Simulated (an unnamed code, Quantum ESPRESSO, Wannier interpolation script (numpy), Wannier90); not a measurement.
**FeCo: Hall response at cheaper and tighter settings**

Cheaper and tighter settings are run for FeCo. Which results move, and what do they cost?

Method: PBE, plane waves, spinors with spin–orbit coupling; Wannier interpolation on the unnamed code's states.

## 1. The starting structure

The structure is cubic, space group Pm-3m (No. 221). The conventional cell has a = 2.857 Å, b = 2.857 Å, c = 2.857 Å, α = 90.00°, β = 90.00°, γ = 90.00°. Nearest to Fe lie 8 Co at 2.47 Å. Co has 8 Fe at 2.47 Å nearest. Farther neighbours are not listed.

The cell is taken from the Crystallography Open Database. 

## 2. The state with spin–orbit coupling, the unnamed code

Without spin–orbit coupling the anomalous Hall conductivity of a collinear magnet vanishes, so the run uses two-component states. It also sets the energy scale for the windows of the Wannier step. With the coupling on, the direction of the moments lowers the symmetry and decides which components may be finite. A path through the zone is solved too, as a test for the model.

Starting order: parallel moments, majority spin along (0.00, 0.00, 1.00).

Input file input.yaml:

```yaml
crystal:
  lattice:
    - [2.857, 0.0, 0.0]
    - [0.0, 2.857, 0.0]
    - [0.0, 0.0, 2.857]
  atoms:
    - { symbol: Fe, position: [0.5, 0.5, 0.5], spin: 2.8, spin_axis: [0.0, 0.0, 1.0] }
    - { symbol: Co, position: [0.0, 0.0, 0.0], spin: 1.8, spin_axis: [0.0, 0.0, 1.0] }
kpoints:
  mp_grid: { grid: [6, 6, 6] }
  band_path:
    path:
      - [0.0, 0.0, 0.0]
      - [0.0, 0.5, 0.0]
      - [0.5, 0.5, 0.0]
      - [0.0, 0.0, 0.0]
      - [0.5, 0.5, 0.5]
      - [0.0, 0.5, 0.0]
    npoints: 15
scf:
  occupations: { method: fermi_dirac, width: 0.05 }
  n_extra_bands: 21
  max_iter: 120
hamiltonian:
  xc: pbe
  pseudopotentials: { kind: nc_fr }
magnetization:
  noncollinear: true
  spin_orbit: true
basis:
  ecutwfc: 910.0
output:
  write_bands: true
  eigenvalues: true
checkpoint:
  write: ck
```

Command:

```console
> dft run input.yaml --threads 4 --pin off --max-ram 8192MiB --backend cpu --events-out ev --progress --plain --runs-dir out
```

Numbers of over 12 decimals in the logs are rounded to 6 here.

Output:

```text
Warning: basis.ecutwfc = 910 eV is below the records' recommended 1306.14654 eV, and the density's cutoff is lower with it unless basis.ecutrho_ratio is high enough to keep the records' density cutoff: compare with a run at a higher cutoff
scf.n_extra_bands = 21 over 33 filled bands (N_el = 33.0): the run solves 54 bands
Engine: dft, aarch64-unknown-linux-gnu
Pseudopotentials: kind: nc_fr
[...]
k-point 0: bands = [... 29 lower, 17.2410, 17.2508, 17.2896, 17.3186, 19.2813, 19.2821, 19.8715, 19.9101, ... 17 higher]
  k-point 1: bands = [... 29 lower, 17.0881, 17.1831, 17.2501, 17.3866, 18.9799, 19.3575, 19.3715, 19.4468, ... 17 higher]
  k-point 2: bands = [... 29 lower, 16.6913, 17.1804, 17.2473, 17.7437, 18.1882, 18.4934, 18.5650, 19.3839, ... 17 higher]
  k-point 39: bands = [... 29 lower, 16.2781, 16.2909, 16.2930, 19.0068, 19.0069, 19.9691, 19.9695, 25.7366, ... 17 higher]
[key lines of the parts left out:]
SCF converged after 20 iterations
Magnetization: |M| = 4.7851 μB,  M = (+0.0000, +0.0000, +4.7851) μB
Free energy (F): -7572.673849 eV
Fermi energy:    18.241483 eV
```

It took 52 s on 4 threads of Arm Neoverse N1, shared host; peak memory 0.56 GiB; 3.4 min of CPU time.

Numbers from this step:

* Fermi energy: 18.24 eV
* magnetization: 4.785 μB

The run ends ferromagnetic, in the typed pattern.

The cutoff lies under the one recommended for these potentials, to save time; total energies need not be converged at it.

## 3. The Wannier set

Hall sums need up to millions of k-points, far too many to solve directly. Wannier functions carry the Hamiltonian from a coarse mesh to any point. States in the frozen window are kept exactly on the mesh, and the wide outer window gives the s and p orbitals states to project on.

Trial orbitals: Fe 4s, Fe 4p, Fe 3d, Co 4s, Co 4p and Co 3d (36 spinor functions). The windows are counted from the Fermi energy of the run before: outer to 48.0 eV above it, frozen to 2.0 eV.

input.yaml, the sections that differ from step 2:

```yaml
kpoints:
  mp_grid: { grid: [6, 6, 6] }
checkpoint:
  read: ck
  post_process_only: true
output:
  wannier:
    kmesh: [4, 4, 4]
    projections:
      - { species: Fe, l: s, shell: 4 }
      - { species: Fe, l: p, shell: 4 }
      - { species: Fe, l: d, shell: 3 }
      - { species: Co, l: s, shell: 4 }
      - { species: Co, l: p, shell: 4 }
      - { species: Co, l: d, shell: 3 }
    seedname: w
    disentanglement:
      window: [9.13, 66.24]
      frozen_window: [9.13, 20.24]
      conv_tol: 1.0e-07
      mix: 0.5
    minimise: true
    conv_tol: 1.0e-05
    max_iter: 1500
    write_tb: true
    ahc: { kmesh: [16, 16, 16], sigma_tolerance_s_per_cm: 10.0 }
# crystal, scf, hamiltonian, magnetization, basis: as in step 2
```

Output:

```text
[...]
Fe: the file doesn't list 4p, so it is added from the neutral free atom
Co: the file doesn't list 4p, so it is added from the neutral free atom
[...]
Crystal: 2 atoms, lattice volume = 23.320 Å³
Basis set: ecut = 910 eV, 1419 PW (Γ)
Bands: 54, of which v1, the nominal top of the filled ones, is band 33 counted from 1 (32 counted from 0)
Symmetry: 8 space group operations + 8 with time reversal
[...]
k-point 2: bands = [... 29 lower, 16.6913, 17.1804, 17.2473, 17.7437, 18.1882, 18.4934, 18.5650, 19.3839, ... 17 higher]
  k-point 39: bands = [... 29 lower, 16.2781, 16.2909, 16.2930, 19.0068, 19.0069, 19.9691, 19.9695, 25.7366, ... 17 higher]
Wannier search: line search 1 of at most 1500: gauge-dependent spread (as the search counts it) 12.1572823 Å², largest recent change 4.5e0 Å² and fall left 3.1e-2 Å² against conv_tol 1.0e-5 Å², 0 stops escaped
[key lines of the parts left out:]
Magnetization: |M| = 4.7851 μB,  M = (-0.0000, -0.0000, +4.7851) μB
Free energy (F): -7572.673849 eV
Fermi energy:    18.241483 eV
```

It took 2.3 min on 4 threads; peak memory 0.76 GiB; 8.7 min of CPU time.

Numbers from this step:

| Item | Value |
| --- | --- |
| gauge-invariant spread | 19.59 Å² |
| total spread | 24.32 Å² |
| line searches of the spread | 34 |
| subspace iterations | 60 |
| mean miss of frozen states between mesh points | 0.005644 eV |

The run warns that some states missed the solver's threshold; the test on the path below shows whether that reached the model.

## 4. Interpolation on dense meshes

The Berry curvature peaks sharply where spin–orbit coupling splits states near the Fermi energy, so the sum is repeated on finer meshes, and a temperature smooths the occupation step.

A script picks the subspace from the projections, lowers the spread by a short descent, and takes spin and orbital operators from the orthonormalised projections. Pairs of states closer than 0.02 eV are damped in the spin and orbital sums (the key broadening serves the optics alone). Meshes are rounded to multiples of the Wannier mesh, and the results are averaged over the point group, which imposes its zeros and equalities. The tops of the windows are set anew from the energies on the Wannier mesh. The key l_leaves_out drops the listed p shells from the orbital operator. Vectors are given as (σ_yz, σ_zx, σ_xy). The axis is that of the majority spin, which the programs print as a positive magnetization (up less down electrons); the magnetic moment of electrons points against their spin, so papers that count along it give the other sign.

Input file berry.in:

```
seed = w
model = projections
fermi_energy = 18.24148
temperature = 300
threads = 4
electrons = 17
moments = 0.000 0.000 2.864  0.000 -0.000 1.872
meshes = 28 28 28  60 60 60  88 88 88
reduce_mesh = true
outer_window = 9.13 66.18
frozen_window = 9.13 20.24
subspace_iterations = 15
spread_steps = 150
start = atomic
l_leaves_out = 2 5  # p shells of the metals
broadening = 0.2
plane = -0.0 -0.5 -0.5  0 1 0  0 0 1
plane_points = 61
node_window = 0.2
node_mesh = 14
tight_binding_limit = true
bands_file = bands.tsv
path = 0 0 0  0 0.5 0  0.5 0.5 0  0 0 0  0.5 0.5 0.5  0 0.5 0
check_window = 1.5
```

Command:

```console
> python berry.py berry.in
```

Output:

```text
Wannier interpolation of Berry-phase quantities

 bands 91, functions 36, k-points 64 (4 4 4), neighbours 6
 states in the outer window: 61 to 74; frozen: 20 to 24
 subspace: Omega_I = 19.5903 A^2 after 15 iterations; least singular value of the projections 7.88e-02; spread descent 29 steps; share on the trial orbitals 0.9877
 total spread 31.6915 A^2
   n      centre (A)                     spread (A^2)
   1    1.4285    1.4285    1.4285     1.2522
   2    1.4285    1.4285    1.4285     1.2541
   3    1.4285    1.4285    1.4285     1.4174
   4    1.4285    1.4285    1.4285     1.4798
   5    1.4285    1.4285    1.4285     1.4237
   6    1.4285    1.4285    1.4285     1.4805
[...]
sums are averaged over 16 operations of the point group (8 with time reversal)
 Fermi level of the model for 17 electrons at 300 K: 18.3790 eV (+138 meV from the typed one)

 bands on the path within 1.5 eV of the Fermi level: miss against the run's own, r.m.s. 21.1 meV, largest 234 meV (1174 levels)
 model ready after 25 s

 anomalous Hall conductivity at the Fermi level (S/cm)
   mesh            T = 0: yz          zx          xy    |  T: yz          zx          xy       seconds   points summed
   28   28   28          0.0         0.0      -222.4  |         0.0         0.0      -199.2      34.1     21952
   60   60   60          0.0         0.0      -155.4  |         0.0         0.0      -119.1      29.3     18432
   88   88   88          0.0         0.0      -205.8  |         0.0         0.0       -79.1      90.8     59904
 mesh 28 28 28: spin Hall z:xy x:yz y:zx     -42.3     484.7     620.4; orbital    2092.1    2054.0    2017.4; Nernst   0.000   0.000   0.199
 mesh 60 60 60: spin Hall z:xy x:yz y:zx     -59.1     537.3     678.1; orbital    2094.7    2051.8    2018.4; Nernst   0.000   0.000  -0.261
 mesh 88 88 88: spin Hall z:xy x:yz y:zx     -49.3     482.9     579.8; orbital    2093.3    2053.3    2018.4; Nernst   0.000   0.000   0.888
 without the off-diagonal position elements, mesh 60 60 60, at T:         0.0         0.0      -115.6
 largest part removed by the averaging on the shifted mesh 28 28 28 (noise of model and mesh): ahc 3, shc 96, ohc 11

 at the Fermi level, T = 300 K: states below 17.000, density of states 1.158 /eV a cell
 anomalous Nernst conductivity yz zx xy (A/(m K)):     0.000     0.000     0.888
 plasma energies xx yy zz (eV):    6.518    6.518    6.444
 spin moment of the model (muB):    0.000    0.000    4.653
 orbital moment about the atoms (muB):   0.0000   0.0000   0.1404
 spin Hall conductivity ((hbar/e) S/cm); rows current, columns field
   x         0.0        0.0        0.0
             0.0        0.0      482.9
             0.0     -579.8        0.0
   y         0.0        0.0     -482.9
             0.0        0.0        0.0
           579.8        0.0        0.0
   z         0.0      -49.3        0.0
            49.3        0.0        0.0
             0.0        0.0        0.0
 orbital (atom-centred) Hall conductivity ((hbar/e) S/cm); rows current, columns field
   x         0.0        0.0        0.0
             0.0        0.0     2053.3
             0.0    -2018.4        0.0
   y         0.0        0.0    -2053.3
             0.0        0.0        0.0
          2018.4        0.0        0.0
   z         0.0     2093.3        0.0
         -2093.3        0.0        0.0
             0.0        0.0        0.0
[...]
curvature map on 61 x 61 points: largest |Omega| x y z (A^2)        0.0      305.2       69.6

 touching points of neighbouring bands within 0.2 eV: 8 found (6 s; the search isn't exhaustive)
    k (fractional)              lower band  E-EF (eV)  Chern number
  -0.0111   0.3793   0.0000       19      -0.023 line or unresolved
   0.3793  -0.0111   0.0000       19      -0.023 line or unresolved
  -0.3496   0.0241   0.0000       19       0.094 line or unresolved
   0.0241  -0.3496   0.0000       19       0.094 line or unresolved
   0.3503  -0.0233   0.0000       19       0.091 line or unresolved
  -0.0233   0.3503   0.0000       19       0.091 line or unresolved
   0.4440   0.0000  -0.0213       20      -0.155       +1
   0.0000   0.4440  -0.0213       20      -0.155       +1

 done after 210 s
```

Wall time 3.5 min (4 threads); peak memory 0.34 GiB; 13 min of CPU time.

Counting electrons on the dense mesh moves the Fermi energy by +138 meV from the typed one; the mesh and smearing of the self-consistent run and the miss of the model all enter. All sums of the script use the moved value.

The model follows the run's bands within 1.5 eV of the Fermi energy to 21 meV r.m.s. and 234 meV at worst, inside the 50 and 400 meV that were set as limits.

On the meshes from coarse to fine the Hall conductivity along the spin axis at 300 K reads -199, -119 and -79 S/cm. The last step changes it by about 51 %, so the sum is not converged.

On the meshes from coarse to fine the spin Hall component z:xy at 300 K reads -42, -59 and -49 (hbar/e) S/cm. The last step changes it by about 20 %, so the sum is not converged.

T = 300 K, mesh [88, 88, 88]. Table of anomalous Hall conductivity, xy by shift of the Fermi energy, zero at the neutral filling:

```csv
shift of the Fermi energy (eV),"anomalous Hall conductivity, xy (S/cm)"
-1.50,728
-1.40,-68.8
-1.35,-201
-1.25,-465
-1.20,-497
-1.10,-394
-1.00,-162
-0.95,-201
-0.85,-134
-0.75,-75.6
-0.70,-81
-0.60,-60.8
-0.55,-65.7
-0.45,-78.7
-0.35,-38.4
-0.30,22.7
-0.20,27.6
-0.10,167
-0.05,-2.4
0.00,-79.1
0.05,-102
0.10,-105
0.20,4.4
0.30,11.6
0.35,-161
0.45,-528
0.55,-882
0.60,-636
0.70,-375
0.75,140
0.85,722
0.95,808
1.00,517
1.10,377
1.20,139
1.25,286
1.35,208
1.40,202
1.50,-239
```

T = 300 K, mesh [88, 88, 88]. Spin Hall conductivity, z:xy against shift of the Fermi energy, zero at the neutral filling:

```csv
shift of the Fermi energy (eV),"spin Hall conductivity, z:xy ((hbar/e) S/cm)"
-1.50,282
-1.35,209
-1.20,149
-1.05,149
-0.95,57.7
-0.80,7
-0.65,23.4
-0.50,17.5
-0.35,16.8
-0.20,-49
-0.05,-52.5
0.00,-49.3
0.05,-38.1
0.20,88.7
0.35,-38
0.50,97.4
0.65,57.7
0.80,309
0.95,425
1.05,248
1.20,49.8
1.35,183
1.50,298
```

## 5. SCF on spinors, the unnamed code

The chain is run anew with the cutoff, the self-consistent mesh, the Wannier mesh and the top of the frozen window raised together, so their effects aren't told apart.

Starting order: parallel moments, majority spin along (0.00, 0.00, 1.00).

input.yaml, the sections that differ from step 3:

```yaml
kpoints:
  mp_grid: { grid: [7, 7, 7] }
  band_path:
    path:
      - [0.0, 0.0, 0.0]
      - [0.0, 0.5, 0.0]
      - [0.5, 0.5, 0.0]
      - [0.0, 0.0, 0.0]
      - [0.5, 0.5, 0.5]
      - [0.0, 0.5, 0.0]
    npoints: 15
basis:
  ecutwfc: 1040.0
output:
  write_bands: true
  eigenvalues: true
checkpoint:
  write: ck
# crystal, scf, hamiltonian, magnetization: as in step 3
```

Command:

```console
> dft run input.yaml --threads 4 --pin off --max-ram 8192MiB --backend cpu --events-out ev --progress --plain --runs-dir out
```

Output:

```text
[...]
Crystal: 2 atoms, lattice volume = 23.320 Å³
Basis set: ecut = 1040 eV, 1791 PW (Γ)
Bands: 54, of which v1, the nominal top of the filled ones, is band 33 counted from 1 (32 counted from 0)
Symmetry: 8 space group operations + 8 with time reversal
[...]
k-points: 40 of 343 (time reversal used)
[...]
k-point 0: bands = [... 29 lower, 17.2870, 17.3094, 17.3535, 17.3902, 19.2340, 19.2350, 19.9299, 19.9685, ... 17 higher]
  k-point 1: bands = [... 29 lower, 17.2089, 17.2261, 17.2813, 17.3657, 19.0214, 19.3124, 19.5325, 19.6081, ... 17 higher]
  k-point 2: bands = [... 29 lower, 16.9269, 17.1886, 17.2546, 17.6443, 18.4173, 18.7717, 18.8447, 19.4824, ... 17 higher]
  k-point 39: bands = [... 29 lower, 16.3921, 16.4368, 16.4493, 19.0240, 19.0265, 19.9044, 19.9066, 22.7022, ... 17 higher]
[key lines of the parts left out:]
SCF converged after 15 iterations
Magnetization: |M| = 4.5521 μB,  M = (+0.0000, +0.0000, +4.5521) μB
Free energy (F): -7574.040079 eV
Fermi energy:    18.413934 eV
```

Run time: 48 s. Hardware: 4 threads; peak memory 0.63 GiB.

Numbers from this step:

```
Fermi energy  : 18.41 eV
magnetization : 4.552 μB
```

The run ends ferromagnetic, in the typed pattern.

Against the run before, the free energy moves by -683 meV an atom.

## 6. The Wannier set

The Wannier step is made anew for this run.

Trial orbitals: Fe 4s, Fe 4p, Fe 3d, Co 4s, Co 4p and Co 3d (36 spinor functions). The windows are counted from the Fermi energy of the run before: outer to 48.0 eV above it, frozen to 3.0 eV.

input.yaml, the sections that differ from step 5:

```yaml
kpoints:
  mp_grid: { grid: [7, 7, 7] }
checkpoint:
  read: ck
  post_process_only: true
output:
  wannier:
    kmesh: [5, 5, 5]
    projections:
      - { species: Fe, l: s, shell: 4 }
      - { species: Fe, l: p, shell: 4 }
      - { species: Fe, l: d, shell: 3 }
      - { species: Co, l: s, shell: 4 }
      - { species: Co, l: p, shell: 4 }
      - { species: Co, l: d, shell: 3 }
    seedname: w
    disentanglement:
      window: [9.17, 66.41]
      frozen_window: [9.17, 21.41]
      conv_tol: 1.0e-07
      mix: 1.0
    minimise: true
    conv_tol: 1.0e-05
    max_iter: 1500
    write_tb: true
    ahc: { kmesh: [15, 15, 15], sigma_tolerance_s_per_cm: 50.0 }
# crystal, scf, hamiltonian, magnetization, basis: as in step 5
```

Output:

```text
[...]
Fe: the file doesn't list 4p, so it is added from the neutral free atom
Co: the file doesn't list 4p, so it is added from the neutral free atom
[...]
Crystal: 2 atoms, lattice volume = 23.320 Å³
Basis set: ecut = 1040 eV, 1791 PW (Γ)
Bands: 54, of which v1, the nominal top of the filled ones, is band 33 counted from 1 (32 counted from 0)
Symmetry: 8 space group operations + 8 with time reversal
[...]
k-point 0: bands = [... 29 lower, 17.2870, 17.3094, 17.3535, 17.3902, 19.2340, 19.2350, 19.9299, 19.9685, ... 17 higher]
  k-point 1: bands = [... 29 lower, 17.2089, 17.2261, 17.2813, 17.3657, 19.0214, 19.3124, 19.5325, 19.6081, ... 17 higher]
  k-point 2: bands = [... 29 lower, 16.9269, 17.1886, 17.2546, 17.6443, 18.4173, 18.7717, 18.8447, 19.4824, ... 17 higher]
  k-point 39: bands = [... 29 lower, 16.3921, 16.4368, 16.4493, 19.0240, 19.0265, 19.9044, 19.9066, 22.7022, ... 17 higher]
[...]
[key lines of the parts left out:]
Magnetization: |M| = 4.5521 μB,  M = (-0.0000, -0.0000, +4.5521) μB
Free energy (F): -7574.040079 eV
Fermi energy:    18.413934 eV
```

It took 2.4 min on 4 threads; peak memory 1.4 GiB.

Numbers from this step:

- gauge-invariant spread: 20.05 Å²
- total spread: 24.80 Å²
- line searches of the spread: 30
- subspace iterations: 45
- mean miss of frozen states between mesh points: 0.004687 eV

The run warns that some states missed the solver's threshold; the test on the path below shows whether that reached the model.

(Continued in part 2 of 2.)

[Logs and program files are shortened in this print: banners, set-up blocks, solver, clock and traceback lines can be left out without a mark of their own.]

[Logs are printed without paths, hosts, clocks, repeated set-up lines and the standing remarks that a program may print on its own settings, such as how far it seeks lower states.]

[Hosts, paths, dates, database ids (printed as entryN), source tags and the programs' standing remarks are cut or masked in the printed files.]

[Where a cell is said to come from a database of computed structures, the database is the Materials Project.]

[Lattice constants of own cells that a recipe calls measured were typed without a cited source.]

[This study's Quantum ESPRESSO runs used version 7.5.]
